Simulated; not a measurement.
# Bands by layer and vacuum level of monolayer TiCl3, part 3 of 3

Wanted: the bands by layer, the work function or ionisation potential, and valence spectra of monolayer TiCl3.

DFT, LDA, plane-wave PAW, default files, scalar-relativistic.

So far, work function, upper face (eV): step 3 (relaxation) 5.22.

## 4. Bands by layer (continued)

Share of each shell in the spectrum's area (%), by photon energy:

```tsv
shell	21.2 eV	60 eV	1486.7 eV	5950 eV
Cl 3s	0.0	16.2	52.2	78.4
Cl 3p	87.3	40.3	45.0	19.7
Ti 4s	0.0	0.3	0.9	1.6
Ti 3d	12.7	43.2	1.8	0.2
```

Regions along c: top from 9.9 to 14.2 Å, middle from 8.3 to 9.5 Å.

States with weight above 0.08 nearest the zero at K of the zone, within the window kept, -6.4 to 2.5 eV (levels that the program groups as degenerate share a row):

```tsv
E (eV)	weight, total	weight, top	weight, middle	spin
-0.19	2.00	0.24	1.16	up
0.07	1.00	0.03	0.85	up
0.08	1.00	0.11	0.66	up
0.46	2.00	0.13	1.45	up
0.47	2.00	0.24	1.18	down
0.69	1.00	0.11	0.65	down
0.81	1.00	0.03	0.85	down
1.22	2.00	0.14	1.44	down
1.94	1.00	0.09	0.68	up
1.98	2.00	0.24	1.25	up
```

States with weight above 0.08 nearest the zero at Γ of the zone, within the window kept, -6.4 to 2.5 eV (levels that the program groups as degenerate share a row):

```tsv
E (eV)	weight, total	weight, top	weight, middle	spin
-0.07	1.00	0.05	0.70	up
-0.01	2.00	0.15	1.44	up
0.14	1.00	0.12	0.53	up
0.33	2.00	0.14	1.52	up
0.68	2.00	0.14	1.44	down
0.76	1.00	0.06	0.69	down
0.91	1.00	0.13	0.52	down
1.01	2.00	0.13	1.53	down
2.01	2.00	0.20	1.31	up
2.08	2.00	0.30	1.23	up
```

The largest force component on a free atom is 0.045 eV/Å, a little over the usual target of 0.03 eV/Å. At the Fermi level the DOS is 6.55 states/eV a cell, and on the broadened curves Ti 3d holds 86 % of the total there.

## 5. Constant-energy maps

Analysers record intensity over the zone at fixed energy, so the same weights are taken on a square grid of wave vectors.

File input.yaml:

```yaml
crystal:
  lattice:
    - [6.1384767302, 0.0, 0.0]
    - [-3.0692383651, 5.3160767889, 0.0]
    - [0.0, 0.0, 17.8185151666]
  atoms:
    - { symbol: Cl, position: [0.9999984094, 0.6460576293, 0.5746874773] }
    - { symbol: Cl, position: [0.6460592199, 1.5906e-06, 0.5746874773] }
    - { symbol: Cl, position: [0.3539423707, 0.3539407801, 0.5746874773] }
    - { symbol: Ti, position: [0.3333333333, 0.6666666667, 0.5], spin: -0.6 }
    - { symbol: Ti, position: [0.6666666667, 0.3333333333, 0.5], spin: 0.6 }
    - { symbol: Cl, position: [0.3539423707, 1.5906e-06, 0.4253125227] }
    - { symbol: Cl, position: [0.9999984094, 0.3539407801, 0.4253125227] }
    - { symbol: Cl, position: [0.6460592199, 0.6460576293, 0.4253125227] }
magnetization:
  spin_polarized: true
kpoints:
  mp_grid: { grid: [6, 6, 1] }
scf:
  occupations: { method: fermi_dirac, width: 0.05 }
  n_extra_bands: 12
hamiltonian:
  xc: lda
  pseudopotentials: { kind: paw }
output:
  forces: true
  write_potential: true
  volumetric_format: []
  eigenstates:
    kpoints:
      - [0.2838818, -0.2621175, 0.0]
      - [0.3733966, -0.3068748, 0.0]
      - [0.4629113, -0.3516322, 0.0]
      - [-0.4475739, -0.3963896, 0.0]
      - [-0.3580591, -0.441147, 0.0]
      - [-0.2685443, -0.4859044, 0.0]
      # [... 137 more points ...]
      - [-0.0895148, 0.0447574, 0.0]
      - [0.0, 0.0, 0.0]
    e_range: [-3.0, 1.5]
    unfold:
      supercell_matrix: [[1, 0, 0], [0, 1, 0], [0, 0, 1]]
      layers:
        axis: 3
        edges: [0.200827, 0.443984, 0.466327, 0.533673, 0.556015, 0.799172]
```

Started as:

```sh
> dft run input.yaml --threads 2 --pin off --max-ram 6144MiB --backend cpu --events-out ev --progress --plain --runs-dir out
```

Elapsed: 7.3 min, on 2 threads of Arm Neoverse V2, shared host; peak memory 3.7 GiB.

A(k, E = +0.00 eV), top over kx and ky. Zero: Fermi level; centre [0, 0, 0]; axes [1, 0, 0], [0, 1, 0].

Ten even steps from '0' (0.310 eV⁻¹) to '9' (0.767 eV⁻¹):
```
62112221112221126
42233310001333224
42234310001343224
62112321012321126
31001223332210013
20001235853210002
21002566766520012
33212677877621233
44322468986422344
33212677877621233
21002566766520012
20001235853210002
31001223332210013
62112321012321126
42234310001343224
42233310001333224
62112221112221126
```
Columns: kx (Å⁻¹) from -0.733 to 0.733; rows upwards: ky (Å⁻¹) from -0.733 to 0.733.

A(k, E = -0.50 eV), top over kx and ky. Zero: Fermi level; centre [0, 0, 0]; axes [1, 0, 0], [0, 1, 0].

Ten even steps from '_' (0.054 eV⁻¹) to '@' (0.102 eV⁻¹):
```
::++##@@@@%%##******##%%@@@@##++::
..==##@@@@@@@@@@@@@@@@@@@@@@##==..
..==**@@@@@@@@@@@@@@@@@@@@@@**==..
::++##@@@@%%####**####%%@@@@##++::
--**%%@@%%**====--====**%%@@%%**--
++##@@@@**==::......::==**@@@@##++
##@@@@##++::..______..::++##@@@@##
@@@@@@**--..__________..--**@@@@@@
@@@@%%**--..____..____..--**%%@@@@
@@@@@@**--..__________..--**@@@@@@
##@@@@##++::..______..::++##@@@@##
++##@@@@**==::......::==**@@@@##++
--**%%@@%%**====--====**%%@@%%**--
::++##@@@@%%####**####%%@@@@##++::
..==**@@@@@@@@@@@@@@@@@@@@@@**==..
..==##@@@@@@@@@@@@@@@@@@@@@@##==..
::++##@@@@%%##******##%%@@@@##++::
```
Columns: kx (Å⁻¹) from -0.733 to 0.733; rows upwards: ky (Å⁻¹) from -0.733 to 0.733.

Levels are drawn here with a half width of 0.1 eV, so heights of A(k,E) don't compare between steps with other widths.

In the map at +0.00 eV the intensity peaks 0.00 Å⁻¹ from the map's centre (the map runs past the first zone), and 100 % of the points pass 30 % of that peak; the grid step of 0.09 Å⁻¹ is coarse against sharp contours.

## 6. What came out

```
work function : 5.22 eV
```

**Reading.** The Fermi level of monolayer TiCl3 lies 5.22 eV below the vacuum. At 21.2 eV the valence spectrum has its highest listed peaks within 10.8 eV at 3.4 eV (Cl 3p) and 5.4 eV (Cl 3p). At 1486.7 eV the valence spectrum has its highest listed peaks within 13 eV at 3.4 eV (Cl 3p) and 5.5 eV (Cl 3p), and the deeper Cl 3s line at 15.9 eV is higher still. The shell named is the one with most of the intensity, cross sections included, not always the one with most states there. In the main run, from 1486.7 eV towards hard X-rays the Cl 3s share grows by 26 points, as its cross section falls more slowly with photon energy than those of the shells it gains on. The state is magnetic, reached from one typed start; no other magnetic start was tried. The structure comes from a computed Materials Project entry, not from a measurement. The in-plane lattice is the parent's, not this functional's own. Small or evenly spaced maxima in the DOS and spectra can be ripples of the k-mesh.

[Logs are printed without paths, hosts, clocks, repeated set-up lines and the standing remarks that a program may print on its own settings, such as how far it seeks lower states.]

[Hosts, paths, dates, database ids (printed as entryN), source tags and the programs' standing remarks are cut or masked in the printed files.]

[Maps of the electrostatic potential energy from the program leave out the sawtooth potential of an applied field or a dipole correction, so their vacuum need not be flat; work functions include it.]
